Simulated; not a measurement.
LiBe (Pm-3m): phonons and vibrational spectra. It takes space group Pm-3m (No. 221, cubic). The conventional cell has a = 2.805 Å, b = 2.805 Å, c = 2.805 Å, α = 90.00°, β = 90.00°, γ = 90.00°. Nearest to Li lie 8 Be at 2.43 Å. Nearest to Be lie 8 Li at 2.43 Å. Farther neighbours are not listed. The calculation used DFT PBEsol, scalar-relativistic, plane waves, norm-conserving pseudopotentials, with cutoff 1197.3 eV, 16×16×16 k-mesh, 4×4×4 q-mesh, Methfessel-Paxton occupations, smearing width 0.15 eV in one of its runs. The space group after relaxation (within 0.01 Å) is Pm-3m. The volume per atom is 11.0 Å³ and the electronic character is no gap on this mesh. The highest optical mode at the zone centre (no LO-TO term) is 560 cm⁻¹ and the lowest optical zone-centre mode is 560 cm⁻¹. The lowest mode on the q mesh (acoustic modes at Γ apart) is -91.9 cm⁻¹. The highest frequency on the path or at a solved wavevector is 560 cm⁻¹. For “imaginary modes on the 4×4×4 q mesh” the answer is yes. It took 4 runs, 7.2 min in all on 4 threads of Arm Neoverse N1, shared host (the runs of this entry). Modes are clearly imaginary (beyond 10i cm⁻¹) at 3 of the 10 irreducible wavevectors, most at q = (0, -0.5, -0.5) (91.9i cm⁻¹), so this structure is not a minimum of the energy. The optical modes at Γ form one degenerate level at 560 cm⁻¹. The program's warnings: eigensolver not converged and vibrations at or below zero. With no gap, or one that is small against the smearing, the frequencies hang on the k mesh and the smearing, most of all near Kohn anomalies. The phonon runs are without spin polarisation, although the cell has an odd electron count. A phonon run warned that its eigensolver left some bands unconverged in a pass. These are harmonic frequencies at zero temperature: anharmonic shifts, linewidths and thermal expansion are left out.

[Hosts, paths, dates, database ids (printed as entryN), source tags and the programs' standing remarks are cut or masked in the printed files.]
